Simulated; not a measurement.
# MnCoGe: which magnetic order is lowest

Wanted: the moments of MnCoGe and the energy of each order that was tried.

Calculated with an electronic-structure code; LDA; plane-wave spin-polarised DFT, collinear, default PAW files, self-consistent single point.

This is a report of a sequence of runs, with most program output left out.

In doubt: warnings of the run leave room for a lower electronic state (step 3), so energies may not be the lowest and differences between runs may mislead.

## 1. Starting point

It takes space group P6_3/mmc (No. 194, hexagonal). Conventional cell: a = 4.091 Å, b = 4.091 Å, c = 5.144 Å, α = 90.00°, β = 90.00°, γ = 120.00°. Nearest to Mn lie 2 Mn at 2.57 Å and 6 Ge at 2.69 Å and 6 Co at 2.69 Å. Nearest to Co lie 5 Ge at 2.36 to 2.57 Å and 6 Mn at 2.69 Å. Ge has 5 Co at 2.36 to 2.57 Å and 6 Mn at 2.69 Å nearest. Farther neighbours are not listed.

## 2. Start 1: ferro ++++

The first start has every moment pointing the same way.

File input.yaml:

```yaml
crystal:
  lattice:
    - [4.0911399262, 0.0, 0.0]
    - [-2.0455699631, 3.5430311065, 0.0]
    - [0.0, 0.0, 5.143882]
  atoms:
    - { symbol: Mn, position: [0.0, 0.0, 0.0], spin: 3.5 }
    - { symbol: Mn, position: [0.0, 0.0, 0.5], spin: 3.5 }
    - { symbol: Co, position: [0.33333333, 0.66666667, 0.75], spin: 2.0 }
    - { symbol: Co, position: [0.66666667, 0.33333333, 0.25], spin: 2.0 }
    - { symbol: Ge, position: [0.66666667, 0.33333333, 0.75] }
    - { symbol: Ge, position: [0.33333333, 0.66666667, 0.25] }
magnetization:
  spin_polarized: true
kpoints:
  mp_grid: { grid: [10, 10, 8] }
hamiltonian:
  xc: lda
scf:
  occupations: { method: fermi_dirac, width: 0.1 }
checkpoint:
  write: ground.run
  compress: false
  write_wavefunctions: false
  write_every: 100000
```

On the command line:

```
> dft run input.yaml --threads 4 --pin off --max-ram 8192MiB --backend cpu --events-out ev --progress --plain --runs-dir out
```

Run time: 15 s. Hardware: 4 threads of Arm Neoverse V2, shared host; peak memory 0.82 GiB.

Site moment by atom:

```csv
atom,site moment (μB)
Mn1,2.52
Mn2,2.52
Co3,0.38
Co4,0.38
Ge5,-0.05
Ge6,-0.05
```

The run ends ferromagnetic, with moments up to 2.52 μB.

## 3. Order 2, typed as antiferro +−+−

Now an order with opposed moments, at the same cutoff and smearing.

input.yaml, the sections that differ from step 2:

```yaml
crystal:
  lattice:
    - [4.0911399262, 0.0, 0.0]
    - [-2.0455699631, 3.5430311065, 0.0]
    - [0.0, 0.0, 5.143882]
  atoms:
    - { symbol: Mn, position: [0.0, 0.0, 0.0], spin: 3.5 }
    - { symbol: Mn, position: [0.0, 0.0, 0.5], spin: -3.5 }
    - { symbol: Co, position: [0.33333333, 0.66666667, 0.75], spin: 2.0 }
    - { symbol: Co, position: [0.66666667, 0.33333333, 0.25], spin: -2.0 }
    - { symbol: Ge, position: [0.66666667, 0.33333333, 0.75] }
    - { symbol: Ge, position: [0.33333333, 0.66666667, 0.25] }
# magnetization, kpoints, hamiltonian, scf, checkpoint: as in step 2
```

Elapsed: 71 s, on 4 threads; peak memory 0.91 GiB.

Site moment by atom:

```csv
atom,site moment (μB)
Mn1,-2.52
Mn2,-2.52
Co3,-0.38
Co4,-0.38
Ge5,0.05
Ge6,0.05
```

The run ends ferromagnetic, with moments up to 2.52 μB; some typed moments turned over.

## 4. Order 3, typed as antiferro q=(0,1/2,1/2) +−+−+−+−

Wavevectors q are in fractions of the reciprocal vectors of the first cell as typed.

This order needs a doubled cell of 12 atoms.

File input.yaml:

```yaml
crystal:
  lattice:
    - [4.0911399262, 0.0, 0.0]
    - [-4.0911399262, 7.086062213, 0.0]
    - [-2.0455699631, 3.5430311065, 5.143882]
  atoms:
    - { symbol: Mn, position: [0.0, 0.0, 0.0], spin: 3.5 }
    - { symbol: Mn, position: [0.0, 0.5, 0.0], spin: -3.5 }
    - { symbol: Mn, position: [0.0, 0.75, 0.5], spin: 3.5 }
    - { symbol: Mn, position: [0.0, 0.25, 0.5], spin: -3.5 }
    - { symbol: Co, position: [0.33333333, 0.958333335, 0.75], spin: 2.0 }
    - { symbol: Co, position: [0.33333333, 0.458333335, 0.75], spin: -2.0 }
    - { symbol: Co, position: [0.66666667, 0.041666665, 0.25], spin: 2.0 }
    - { symbol: Co, position: [0.66666667, 0.541666665, 0.25], spin: -2.0 }
    - { symbol: Ge, position: [0.66666667, 0.791666665, 0.75] }
    - { symbol: Ge, position: [0.66666667, 0.291666665, 0.75] }
    - { symbol: Ge, position: [0.33333333, 0.208333335, 0.25] }
    - { symbol: Ge, position: [0.33333333, 0.708333335, 0.25] }
magnetization:
  spin_polarized: true
kpoints:
  mp_grid: { grid: [12, 6, 12] }
hamiltonian:
  xc: lda
scf:
  occupations: { method: fermi_dirac, width: 0.1 }
checkpoint:
  write: ground.run
  compress: false
  write_wavefunctions: false
  write_every: 100000
```

It took 5 min on 4 threads; peak memory 4.9 GiB.

The run was cut off at the time limit after its SCF loop had closed; no result of it is taken.

## 5. Start 4: antiferro q=(0,1/2,1/2) +−+−+−−+

This order needs a doubled cell of 12 atoms.

Edit input.yaml of step 4 so:

```diff
@@ -12,4 +12,4 @@
     - { symbol: Co, position: [0.33333333, 0.458333335, 0.75], spin: -2.0 }
-    - { symbol: Co, position: [0.66666667, 0.041666665, 0.25], spin: 2.0 }
-    - { symbol: Co, position: [0.66666667, 0.541666665, 0.25], spin: -2.0 }
+    - { symbol: Co, position: [0.66666667, 0.041666665, 0.25], spin: -2.0 }
+    - { symbol: Co, position: [0.66666667, 0.541666665, 0.25], spin: 2.0 }
     - { symbol: Ge, position: [0.66666667, 0.791666665, 0.75] }
```

Elapsed: 5 min, on 4 threads; peak memory 4.9 GiB.

The run was cut off at the time limit after its SCF loop had closed; no result of it is taken.

## 6. The states side by side

Lowest of the starts tried; no proof of the ground state; «order kept» is no where a typed moment turned over or fell under 0.15 μB. Ranking, by row:

```csv
typed order,final state,order kept,energy over the lowest (meV an atom),energy (meV a magnetic atom),largest moment (μB),net moment (μB a cell),atoms
ferro ++++,ferromagnetic,yes,0,0,2.519,5.815,6
antiferro +-+-,ferromagnetic,no,0,0,2.519,-5.815,6
```

## 7. Outcome

```
lowest state found                : ferromagnetic (typed ferro ++++)
largest site moment in that state : 2.52 μB
net moment a cell in that state   : 5.81 μB
```

**Reading.** Of the runs that finished, the ferromagnetic state from the start «ferro ++++» lies lowest, with moments up to 2.52 μB. 1 of 2 starts lost or turned typed moments, so their energies belong to the state reached, not the one typed. Not in the ranking, since the run did not finish: «antiferro q=(0,1/2,1/2) +−+−+−+−» and «antiferro q=(0,1/2,1/2) +−+−+−−+».

**Limits.** Only free energies at a smearing of 0.1 eV are compared; with states at the Fermi level the differences shift at zero width. Only 1 distinct collinear end states were compared; further patterns, canted and longer-period orders are not in the ranking. The cell is a computed entry of a database, at its computed volume; whether it is the phase that this substance takes at low temperature was not checked, so the results belong to this structure alone.

[Logs and program files are shortened in this print: banners, set-up blocks, solver, clock and traceback lines can be left out without a mark of their own.]

[Logs are printed without paths, hosts, clocks, repeated set-up lines and the standing remarks that a program may print on its own settings, such as how far it seeks lower states.]

[Hosts, paths, dates, database ids (printed as entryN), source tags and the programs' standing remarks are cut or masked in the printed files.]

[Where a cell is said to come from a database of computed structures, the database is the Materials Project.]
